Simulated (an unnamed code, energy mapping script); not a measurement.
**MnO in the rock-salt structure: exchange couplings from total energies**

Aim: the exchange couplings of MnO in the rock-salt structure from the energies of a few collinear orders, and the ordering temperature that they give.

Method: r²SCAN with U = 1.4 eV on Mn d, ortho-atomic projectors; plane waves, U on orthogonalised atomic orbitals unless named otherwise, collinear spin, no spin–orbit coupling, in the unnamed code.

Experimental background.

“Magnetic-order induced phonon splitting in MnO from far-infrared spectroscopy” (2007, arxiv:0707.0820) quotes from earlier work for MnO, rocksalt, paramagnetic (bulk crystal, 300 K): lattice constant a (cubic lattice constant) 0.44457 ± 2e-05 nm.

For MnO, rock salt (powder), “Magnetic structure determination from the magnetic pair distribution function (mPDF): ground state of MnO” (2014, arxiv:1410.6377) quotes earlier work: ordering temperature (Neel temperature) 118 K [literature value from earlier neutron diffraction studies, not measured on this sample].

## Step 1: The starting structure

It takes space group Fm-3m (No. 225, cubic). Conventional cell: a = 4.546 Å, b = 4.546 Å, c = 4.546 Å, α = 90.00°, β = 90.00°, γ = 90.00°. Nearest to Mn lie 6 O at 2.27 Å. Nearest to O lie 6 Mn at 2.27 Å. rocksalt prototype, lattice guessed from radii. Farther neighbours and most contacts between anions are not listed.

This cell was built for the study (rocksalt prototype, lattice guessed from radii), not taken from an experiment; the compound need not form in this structure.

The cell was relaxed beforehand in the unnamed code under PBE with U = 4.6 eV on Mn d, ortho-atomic projectors, from parallel moments.

A Hubbard U penalises fractional filling of the shell. It raises the cost of virtual hops to the neighbours, so couplings that rest on such hops usually weaken.

## Step 2: Which atoms carry moments

One run in the crystal's own cell, under PBEsol with U = 4.4 eV on Mn d, ortho-atomic projectors, shows which elements keep a moment. Transition or f elements with 0.3 μB or more enter the spin model; moments induced on other atoms do not.

The input, input.yaml:

```yaml
crystal:
  lattice:
    - [0.0, 2.273075581, 2.273075581]
    - [2.273075581, 0.0, 2.273075581]
    - [2.273075581, 2.273075581, 0.0]
  atoms:
    - { symbol: Mn, position: [0.0, 0.0, 0.0], spin: 4.5 }
    - { symbol: O, position: [0.5, 0.5, 0.5] }
magnetization:
  spin_polarized: true
kpoints:
  mp_grid: { grid: [10, 10, 10] }
hamiltonian:
  xc: pbesol
  hubbard:
    sites: [{ species: Mn, l: d, u_eff: 4.4 }]
    projectors: ortho-atomic
scf:
  occupations: { method: fermi_dirac, width: 0.05 }
output:
  eigenvalues: true
```

Run with:

```sh
dft run input.yaml --threads 4 --pin off --max-ram 8192MiB --backend cpu --events-out ev --progress --plain --runs-dir out
```

Numbers of over 12 decimals in the logs are rounded to 6 here.

The log of the run:

```text
Engine: dft, aarch64-unknown-linux-gnu
Pseudopotentials: kind: paw
Pseudopotential: Mn, paw, valence charge 15, recommended cutoff 420 eV (normal), Mn.paw
Pseudopotential: O, paw, valence charge 6, recommended cutoff 420 eV (normal), O.paw
Functional definition: PBEsol
  exchange = pbesol_x
  correlation = pbesol_c
Crystal: 2 atoms, lattice volume = 23.489 Å³
Basis set: ecut = 420 eV, 459 PW (Γ)
Bands: 17, of which v1, the nominal top of the filled ones, is band 11 counted from 1 (10 counted from 0)
Symmetry: 48 space group operations
Space group: Fm-3m (ITA 225), of the structure as read, at distance tolerance 2.9e-5 Å
Magnetic group: BNS 225.116 (UNI 1618), of the structure as read, at distance tolerance 2.9e-5 Å
k-points: 47 of 1000
Non-local potential: Mn, projectors of the file, l = 0: 3, l = 1: 2, l = 2: 3, l = 3: 1
Non-local potential: O, projectors of the file, l = 0: 2, l = 1: 2, l = 2: 1
PAW form: soft (Blöchl's): semilocal exchange-correlation on the pseudo side does not see the compensation charge
PAW frozen core: Mn, regenerated for the run's functional, and the local potential with it (the file was generated under x = pbe(κ = 0.804, μ = 0.219515), c = pbe(β = 0.066725))
PAW frozen core: O, regenerated for the run's functional, and the local potential with it (the file was generated under x = pbe(κ = 0.804, μ = 0.219515), c = pbe(β = 0.066725))
PAW one-centre angular grid: Mn, 590 points (default); XC on 64 Gauss nodes
PAW one-centre angular grid: O, 110 points (default); XC on 64 Gauss nodes
Initial density: superposition of atomic densities (chi_scale 0.1, normalization cell, long waves kept (reshape's long-wave potential 0.00 eV rms))
Starting moments: Σ|m| = 4.5 μB on 1 of 2 sites
Initial wavefunctions: pseudopotential atomic-orbital guess
Functional: x = pbesol(κ = 0.804, μ = 0.123457), c = pbesol(β = 0.046)
SCF iter   1: F=—  HF=-4429.391645 eV  |F-HF|=—  |Δ(HF+E_count)|=         —  Δρ=1.08e-1 (↑1.08e-1 ↓8.30e-2)  dr2=6.10e0  dr2_m=3.05e-1  M=4.969 μB ∫|m|=4.969 μB  β_m=1.00  ethr=3.10e-3  ⟨swp⟩=3.7  Hψ=6554  notcnv=0
preconditioner: auto → none  [metal: Δε(μ)=0.068 eV  Ē_g=13.314 eV  σ=0.050 eV  W_gap=0.31  n_scr=8 (ndim 8)  ℏωp=27.6 eV  f_vac=0.000  D(μ)=0.37/eV (n_scr^D=0)  sad-step TF]
SCF iter   2: F=—  HF=-4428.521418 eV  |F-HF|=—  |Δ(HF+E_count)|=   8.70e-1  Δρ=5.09e-2 (↑5.09e-2 ↓1.96e-2)  dr2=9.55e-1  dr2_m=7.81e-2  M=5.000 μB ∫|m|=5.000 μB  β_m=1.00  ethr=3.10e-3  ⟨swp⟩=2.7  Hψ=3792  notcnv=0  defer=133
SCF iter   3: F=—  HF=-4428.385670 eV  |F-HF|=—  |Δ(HF+E_count)|=   1.36e-1  Δρ=1.51e-2 (↑1.51e-2 ↓9.58e-3)  dr2=1.12e-1  dr2_m=5.92e-3  M=5.000 μB ∫|m|=5.000 μB  β_m=1.00  ethr=3.10e-3  ⟨swp⟩=2.9  Hψ=3000  notcnv=0  defer=129
[...]
SCF iter   7: F=—  HF=-4428.530694 eV  |F-HF|=—  |Δ(HF+E_count)|=   1.56e-2  Δρ=8.93e-4 (↑4.54e-4 ↓8.93e-4)  dr2=3.43e-4  dr2_m=1.40e-5  M=5.000 μB ∫|m|=5.000 μB  β_m=0.51  ethr=7.11e-7  ⟨swp⟩=2.0  Hψ=2709  notcnv=0  defer=129
SCF iter   8: F=—  HF=-4428.530612 eV  |F-HF|=—  |Δ(HF+E_count)|=   8.21e-5  Δρ=2.88e-4 (↑2.88e-4 ↓8.66e-5)  dr2=8.92e-6  dr2_m=7.34e-6  M=5.000 μB ∫|m|=5.000 μB  β_m=0.52  ethr=7.11e-7  ⟨swp⟩=2.0  Hψ=2081  notcnv=0  defer=129
SCF iter   9: F=—  HF=-4428.530612 eV  |F-HF|=—  |Δ(HF+E_count)|=   3.24e-7  Δρ=1.35e-4 (↑1.03e-4 ↓1.35e-4)  dr2=7.59e-7  dr2_m=2.86e-6  M=5.000 μB ∫|m|=5.000 μB  β_m=0.70  ethr=4.25e-8  ⟨swp⟩=2.0  Hψ=2080  notcnv=0  defer=129
SCF iter  10: F=—  HF=-4428.530614 eV  |F-HF|=—  |Δ(HF+E_count)|=   1.79e-6  Δρ=7.80e-5 (↑7.80e-5 ↓4.55e-5)  dr2=7.80e-7  dr2_m=5.81e-7  M=5.000 μB ∫|m|=5.000 μB  β_m=0.64  ethr=3.61e-9  ⟨swp⟩=2.0  Hψ=2457  notcnv=0  defer=129
SCF iter  11: F=-4428.530614 eV  HF=-4428.530614 eV  |F-HF|=2.12e-9  |Δ(HF+E_count)|=   1.17e-7  Δρ=1.09e-5 (↑1.09e-5 ↓9.04e-6)  dr2=7.69e-9  dr2_m=1.79e-8  M=5.000 μB ∫|m|=5.000 μB  ethr=4.76e-10  ⟨swp⟩=3.5  Hψ=6172  notcnv=0
SCF 1 converged in 11 iterations: F = -4428.530614 eV  dr2 = 7.69e-9
[...]
SCF converged after 11 iterations
Magnetization: 5.0000 μB (13.0000 up, 8.0000 down)
Absolute magnetization: 5.0000 μB (∫|ρ↑−ρ↓|, with the PAW one-centre terms)
Spin contamination: 0.0063 ħ² per cell (⟨S²⟩ above its minimum at these occupations)
Per-site moments (μB) at R_I (Å): [(4.330180, 0.937644), (0.141543, 0.937644)]
Free energy (F): -4428.530614 eV
Harris-Foulkes:  -4428.530614 eV  (|F-HF|=2.12e-9)
Internal energy: -4428.530360 eV  (E = F + TS)
E sigma→0 (E₀):  -4428.530487 eV
Entropy (-TS):   -0.000254 eV (-0.127 meV/atom)
Fermi energy:    11.479657 eV
--- Per-component energies (eV) ---
  E_band       = -281.575710
  E_kinetic    = 470.517640
  E_local      = -2304.681710  (includes V_loc(G=0)·N_el)
  E_nonlocal   = 304.636309
  E_hartree    = 918.120319
  E_xc         = -181.804845
  E_vxc        = -233.383132  (∫ρ·V_xc dr)
  E_hubbard    = 0.554619  (on-site DFT+U / exact-exchange correction)
  E_vhub       = -10.429013  (the Hubbard potential's part of the band-sum identity)
  E_paw        = -1430.275743  (= ΣΔE_a)
  E_vpaw       = -344.474142  (= ΣTr[D̂ρ^β])
  E_aug_tail   = 0.002404  (compensation charges beyond the density's cutoff)
  E_ewald      = -2205.804291
  E_core_change = 0.204938  (= ΣΔE_core)
  E_smearing   = -0.000254  (= −TS)
  E_closure    = 0.000000  (closes the sum)
  Σ components = -4428.530614   (vs F -4428.530614, Δ=0.00e0)
--- Band table (eV; the first three rows and the last of 94) ---
  k-point 0 ↑: bands = [... 7 lower, 6.4934, 6.9728, 6.9728, 8.9903, 8.9903, 8.9903, 11.2408, 25.5785, ... 2 higher]
  k-point 1 ↑: bands = [... 7 lower, 6.4623, 6.7620, 6.7620, 8.4628, 9.3402, 9.3402, 12.0280, 24.3720, ... 2 higher]
  k-point 2 ↑: bands = [... 7 lower, 6.0139, 6.8213, 6.8213, 8.0450, 10.0222, 10.0222, 13.3525, 22.3696, ... 2 higher]
  k-point 46 ↓: bands = [... 7 lower, 7.7094, 14.8104, 15.7314, 15.8652, 16.4452, 16.4890, 20.1446, 21.0762, ... 2 higher]
Occupation matrices written to <dir>
```

Elapsed: 1.2 s, on 4 threads of Arm Neoverse V1, shared host; peak memory 0.3 GiB.

Spin moment in the sphere by atom:

```csv
atom,spin moment in the sphere (μB)
Mn1,4.33
O2,0.14
```

The run ends ferromagnetic; Mn carries the moments.

## Step 3: A run to fix the orbital filling

A corrected shell can settle in several orbital fillings. One parallel run, with an occupation width a fifth wider than the orders use, therefore is to supply the occupation matrices. All orders start from them.

input.yaml, the sections that differ from step 2:

```yaml
kpoints:
  mp_grid: { grid: [14, 14, 14] }
hamiltonian:
  xc: r2scan
  hubbard:
    sites: [{ species: Mn, l: d, u_eff: 1.4 }]
    projectors: ortho-atomic
scf:
  occupations: { method: fermi_dirac, width: 0.036 }
# crystal, magnetization, output: as in step 2
```

The log of the run:

```text
[...]
Crystal: 2 atoms, lattice volume = 23.489 Å³
Basis set: ecut = 500 eV, 609 PW (Γ), exchange–correlation on 96×96×96 points (64 copies of the dense FFT grid, shifted against one another)
Bands: 17, of which v1, the nominal top of the filled ones, is band 11 counted from 1 (10 counted from 0)
Symmetry: 48 space group operations
[...]
k-points: 104 of 2744
[...]
Starting moments: Σ|m| = 4.5 μB on 1 of 2 sites
[...]
SCF iter   1: F=—  HF=-4473.473599 eV  |F-HF|=—  |Δ(HF+E_count)|=         —  Δρ=1.14e-1 (↑1.14e-1 ↓8.73e-2)  dr2=6.97e0  dr2_τ=4.44e-2  dr2_m=2.81e-1  M=4.877 μB ∫|m|=4.877 μB  β_m=1.00  ethr=3.10e-3  ⟨swp⟩=3.9  Hψ=14621  notcnv=0
[...]
SCF iter  11: F=-4473.366680 eV  HF=-4473.366680 eV  |F-HF|=6.17e-8  |Δ(HF+E_count)|=   2.28e-7  Δρ=9.33e-6 (↑8.47e-6 ↓9.33e-6)  dr2=2.01e-8  dr2_τ=9.08e-10  dr2_m=2.27e-10  M=5.000 μB ∫|m|=5.000 μB  ethr=4.76e-10  ⟨swp⟩=3.9  Hψ=10914  notcnv=0
SCF 1 converged in 11 iterations: F = -4473.366680 eV  dr2 = 2.01e-8
[...]
this state was not tested for a lower state beside it, because the mixer in use, unlike msr1, does not test its closes by its own steps (another_mixer; see scf.mixing.algorithm and scf.lower_state_search)
SCF converged after 11 iterations
Magnetization: 5.0000 μB (13.0000 up, 8.0000 down)
Absolute magnetization: 5.0000 μB (∫|ρ↑−ρ↓|, with the PAW one-centre terms)
[...]
Per-site moments (μB) at R_I (Å): [(4.344995, 0.937644), (0.201109, 0.937644)]
Free energy (F): -4473.366680 eV
[...]
Internal energy: -4473.366629 eV  (E = F + TS)
E sigma→0 (E₀):  -4473.366655 eV
Entropy (-TS):   -0.000051 eV (-0.025 meV/atom)
Fermi energy:    11.631572 eV
[...]
--- Band table (eV; the first three rows and the last of 208) ---
  k-point 0 ↑: bands = [... 7 lower, 7.6976, 8.1446, 8.1446, 8.5674, 8.5674, 8.5674, 11.6328, 26.5173, ... 2 higher]
  k-point 1 ↑: bands = [... 7 lower, 7.5938, 7.8499, 7.8499, 8.4521, 9.0193, 9.0193, 12.0250, 25.7533, ... 2 higher]
  k-point 2 ↑: bands = [... 7 lower, 7.1027, 7.8825, 7.8825, 8.4142, 9.6296, 9.6296, 12.8873, 24.3142, ... 2 higher]
  k-point 103 ↓: bands = [... 7 lower, 7.3479, 14.6557, 15.3600, 15.8209, 16.2578, 16.5249, 21.4447, 22.1515, ... 2 higher]
Occupation matrices written to <dir>
```

Elapsed: 3.4 s, on 4 threads; peak memory 0.42 GiB.

This step gave:

```
final state                       : ferromagnetic
electrons in the corrected shells : 5.271 e
largest moment                    : 4.345 μB
```

## Step 4: Run 1 (parallel; cell A, 4 atoms)

The parallel order is the zero of energy for this cell and mesh.

The input, input.yaml:

```yaml
crystal:
  lattice:
    - [0.0, -2.273075581, -2.273075581]
    - [0.0, 2.273075581, -2.273075581]
    - [4.546151162, 0.0, 0.0]
  atoms:
    - { symbol: Mn, position: [0.5, 0.5, 0.5], spin: 4.5 }
    - { symbol: Mn, position: [0.0, 0.0, 0.0], spin: 4.5 }
    - { symbol: O, position: [0.5, 0.5, 0.0] }
    - { symbol: O, position: [0.0, 0.0, 0.5] }
magnetization:
  spin_polarized: true
kpoints:
  mp_grid: { grid: [11, 11, 8] }
hamiltonian:
  xc: r2scan
  hubbard:
    sites:
      - { species: Mn, l: d, u_eff: 1.4 }
      - { site: 0, l: d, u_eff: 1.4, starting_ns: [{ spin: up, occupation_matrix: mn1_major }, { spin: down, occupation_matrix: mn1_minor }] }
      - { site: 1, l: d, u_eff: 1.4, starting_ns: [{ spin: up, occupation_matrix: mn1_major }, { spin: down, occupation_matrix: mn1_minor }] }
    projectors: ortho-atomic
    occupation_matrices:
      mn1_major:
        matrix:
          - [0.995, 0.0, 0.0, 0.0, 0.0]
          - [0.0, 0.999, 0.0, 0.0, 0.0]
          - [0.0, 0.0, 0.999, 0.0, 0.0]
          - [0.0, 0.0, 0.0, 0.995, 0.0]
          - [0.0, 0.0, 0.0, 0.0, 0.999]
      mn1_minor:
        matrix:
          - [0.094, 0.0, 0.0, 0.0, 0.0]
          - [0.0, 0.032, 0.0, 0.0, 0.0]
          - [0.0, 0.0, 0.032, 0.0, 0.0]
          - [0.0, 0.0, 0.0, 0.094, 0.0]
          - [0.0, 0.0, 0.0, 0.0, 0.032]
scf:
  occupations: { method: fermi_dirac, width: 0.03 }
output:
  eigenvalues: true
  write_density: true
  write_potential: true
  elf: true
  volumetric_format: npy
```

The log of the run:

```text
[...]
Crystal: 4 atoms, lattice volume = 46.979 Å³
Basis set: ecut = 500 eV, 1197 PW (Γ), exchange–correlation on 96×96×144 points (64 copies of the dense FFT grid, shifted against one another)
Bands: 31, of which v1, the nominal top of the filled ones, is band 21 counted from 1 (20 counted from 0)
Symmetry: 32 space group operations
[...]
k-points: 105 of 968
[...]
Starting moments: Σ|m| = 9 μB on 2 of 4 sites
[...]
SCF iter   1: F=—  HF=-8946.982522 eV  |F-HF|=—  |Δ(HF+E_count)|=         —  Δρ=1.14e-1 (↑1.14e-1 ↓8.79e-2)  dr2=1.40e1  dr2_τ=8.97e-2  dr2_m=5.64e-1  M=9.762 μB ∫|m|=9.762 μB  β_m=1.00  ethr=3.10e-3  ⟨swp⟩=4.7  Hψ=22309  notcnv=0
[...]
spin=Collinear: Kerker preconditioning applied to the charge; magnetization (m = ρ↑ − ρ↓) channel mixes plain (no charge-response kernel on spin).
SCF iter   2: F=—  HF=-8946.026307 eV  |F-HF|=—  |Δ(HF+E_count)|=   9.56e-1  Δρ=6.22e-2 (↑6.22e-2 ↓1.97e-2)  dr2=2.29e0  dr2_τ=6.02e-2  dr2_m=3.19e-1  M=10.000 μB ∫|m|=10.000 μB  β_m=1.00  ethr=3.10e-3  ⟨swp⟩=2.6  Hψ=14847  notcnv=0  defer=517  κ⁻¹=1.0e0(r=1)
[...]
SCF iter  13: F=-8946.733357 eV  HF=-8946.733357 eV  |F-HF|=1.74e-8  |Δ(HF+E_count)|=   2.47e-7  Δρ=9.15e-7 (↑9.15e-7 ↓6.81e-7)  dr2=3.77e-10  dr2_τ=2.14e-11  dr2_m=1.64e-11  M=10.000 μB ∫|m|=10.000 μB  ethr=6.21e-12  ⟨swp⟩=3.6  Hψ=15005  notcnv=0
SCF 1 converged in 13 iterations: F = -8946.733357 eV  dr2 = 3.77e-10
[...]
SCF converged after 13 iterations
Magnetization: 10.0000 μB (26.0000 up, 16.0000 down)
Absolute magnetization: 10.0000 μB (∫|ρ↑−ρ↓|, with the PAW one-centre terms)
[...]
Per-site moments (μB) at R_I (Å): [(4.345013, 0.937644), (4.345013, 0.937644), (0.201106, 0.937644), (0.201106, 0.937644)]
Free energy (F): -8946.733357 eV
[...]
Internal energy: -8946.733281 eV  (E = F + TS)
E sigma→0 (E₀):  -8946.733319 eV
Entropy (-TS):   -0.000076 eV (-0.019 meV/atom)
Fermi energy:    11.603242 eV
[...]
--- Specified on-site occupations, and those of the state reported ---
  electrons in the specified blocks: 10.5420 specified, 10.5428 found
  site 1 (l=d) ↑: largest change of an orbital's occupation 0.0005; electrons 4.9870 specified, 4.9877 found; spectral distance 0.0010
[...]
site 1 (l=d) ↓: largest change of an orbital's occupation 0.0001; electrons 0.2840 specified, 0.2837 found; spectral distance 0.0002
[...]
--- Band table (eV; the first three rows and the last of 210) ---
  k-point 0 ↑: bands = [... 17 lower, 8.1445, 8.1446, 8.4925, 8.5676, 8.5676, 8.5676, 8.6524, 8.6524, ... 6 higher]
  k-point 1 ↑: bands = [... 17 lower, 7.6665, 8.1575, 8.4790, 8.6761, 8.6761, 8.7384, 8.7384, 8.9526, ... 6 higher]
  k-point 2 ↑: bands = [... 17 lower, 7.5782, 8.1946, 8.4405, 8.8839, 8.8839, 8.9158, 8.9158, 9.2180, ... 6 higher]
  k-point 104 ↓: bands = [... 17 lower, 15.0379, 15.0485, 15.0485, 15.8578, 15.8578, 16.2357, 16.2357, 16.5874, ... 6 higher]
Occupation matrices written to <dir>
```

Wall time 14 s (4 threads); peak memory 0.67 GiB; 53 s of CPU time.

Spin moment in the sphere by atom:

```csv
atom,spin moment in the sphere (μB)
Mn1,4.35
Mn2,4.35
O3,0.20
O4,0.20
```

The run ends ferromagnetic.

Spin density in the ac plane of the conventional cell at fractional y = 0.000, with atoms of Mn and O within 0.2 Å of it.

Values in e/Å³, 14 rows by 14 columns, each cell a mean:
```
6.1 2.6 0.5 0.1 0.0 0.1 0.2 0.3 0.1 0.0 0.0 0.2 1.2 4.6
1.6 0.8 0.2 0.1 0.0 0.0 0.1 0.1 0.0 0.0 0.0 0.1 0.5 1.2
0.3 0.2 0.1 0.0 0.0 0.0 0.0 0.0 0.0 0.0 0.0 0.0 0.1 0.2
0.0 0.0 0.0 0.0 0.0 0.1 0.1 0.1 0.1 0.0 0.0 0.0 0.0 0.0
0.0 0.0 0.0 0.0 0.1 0.2 0.5 0.6 0.4 0.1 0.0 0.0 0.0 0.0
0.2 0.1 0.0 0.0 0.2 0.8 2.6 3.5 1.6 0.4 0.1 0.0 0.0 0.1
0.4 0.2 0.0 0.0 0.3 1.6 6.2 8.3 3.5 0.6 0.1 0.0 0.1 0.3
0.3 0.1 0.0 0.0 0.2 1.2 4.6 6.2 2.6 0.5 0.1 0.0 0.1 0.2
0.1 0.0 0.0 0.0 0.1 0.5 1.2 1.6 0.8 0.2 0.1 0.0 0.0 0.1
0.0 0.0 0.0 0.0 0.0 0.1 0.2 0.3 0.2 0.1 0.0 0.0 0.0 0.0
0.1 0.1 0.0 0.0 0.0 0.0 0.0 0.0 0.0 0.0 0.0 0.0 0.1 0.1
0.6 0.4 0.1 0.0 0.0 0.0 0.0 0.0 0.0 0.0 0.0 0.1 0.2 0.5
3.5 1.6 0.4 0.1 0.0 0.0 0.1 0.2 0.1 0.0 0.0 0.2 0.8 2.6
8.3 3.5 0.6 0.1 0.0 0.1 0.3 0.4 0.2 0.0 0.0 0.3 1.6 6.2
```
Columns run along a (4.5 Å), rows up along c (4.5 Å), edges of the conventional cell, whose origin can differ from the input's. Atoms in or near the plane, at fractional coordinates: Mn at (0.50, 0.50), Mn at (0.00, 0.00), O at (0.00, 0.50), O at (0.50, 0.00).

ELF in the ac plane of the conventional cell at fractional y = 0.000, with atoms of Mn and O within 0.2 Å of it. It is the smooth field of the valence electrons, not physical close to the nuclei.

Values, 14 rows by 14 columns, each cell a mean:
```
0.82 0.66 0.33 0.13 0.53 0.80 0.68 0.59 0.77 0.72 0.28 0.17 0.51 0.76
0.56 0.42 0.19 0.11 0.42 0.73 0.80 0.80 0.78 0.60 0.23 0.11 0.30 0.51
0.19 0.14 0.09 0.08 0.21 0.42 0.54 0.56 0.50 0.32 0.13 0.08 0.11 0.17
0.29 0.26 0.18 0.09 0.09 0.12 0.14 0.14 0.13 0.10 0.08 0.12 0.22 0.28
0.75 0.69 0.48 0.17 0.09 0.19 0.33 0.37 0.27 0.12 0.10 0.32 0.61 0.73
0.73 0.80 0.69 0.25 0.15 0.42 0.66 0.71 0.56 0.26 0.13 0.49 0.78 0.77
0.42 0.73 0.75 0.28 0.20 0.56 0.82 0.86 0.72 0.37 0.15 0.55 0.79 0.58
0.56 0.76 0.73 0.27 0.18 0.51 0.76 0.81 0.67 0.33 0.15 0.53 0.79 0.67
0.80 0.78 0.61 0.22 0.12 0.30 0.51 0.56 0.42 0.19 0.12 0.42 0.73 0.80
0.55 0.48 0.32 0.12 0.08 0.11 0.17 0.19 0.14 0.09 0.09 0.21 0.41 0.53
0.15 0.13 0.10 0.08 0.13 0.22 0.27 0.28 0.26 0.18 0.09 0.09 0.12 0.14
0.36 0.26 0.12 0.10 0.32 0.61 0.74 0.76 0.70 0.48 0.18 0.09 0.19 0.32
0.72 0.56 0.26 0.13 0.49 0.79 0.77 0.74 0.80 0.68 0.26 0.14 0.42 0.66
0.87 0.71 0.37 0.14 0.55 0.80 0.57 0.42 0.73 0.74 0.29 0.19 0.56 0.82
```
Columns run along a (4.5 Å), rows up along c (4.5 Å), edges of the conventional cell, whose origin can differ from the input's. Atoms in or near the plane, at fractional coordinates: Mn at (0.50, 0.50), Mn at (0.00, 0.00), O at (0.00, 0.50), O at (0.50, 0.00).

(Continued in part 2 of 3.)

[Logs and program files are shortened in this print: banners, set-up blocks, solver, clock and traceback lines can be left out without a mark of their own.]

[Logs are printed without paths, hosts, clocks, repeated set-up lines and the standing remarks that a program may print on its own settings, such as how far it seeks lower states.]

[Hosts, paths, dates, database ids (printed as entryN), source tags and the programs' standing remarks are cut or masked in the printed files.]

[Where a cell is said to come from a database of computed structures, the database is the Materials Project.]
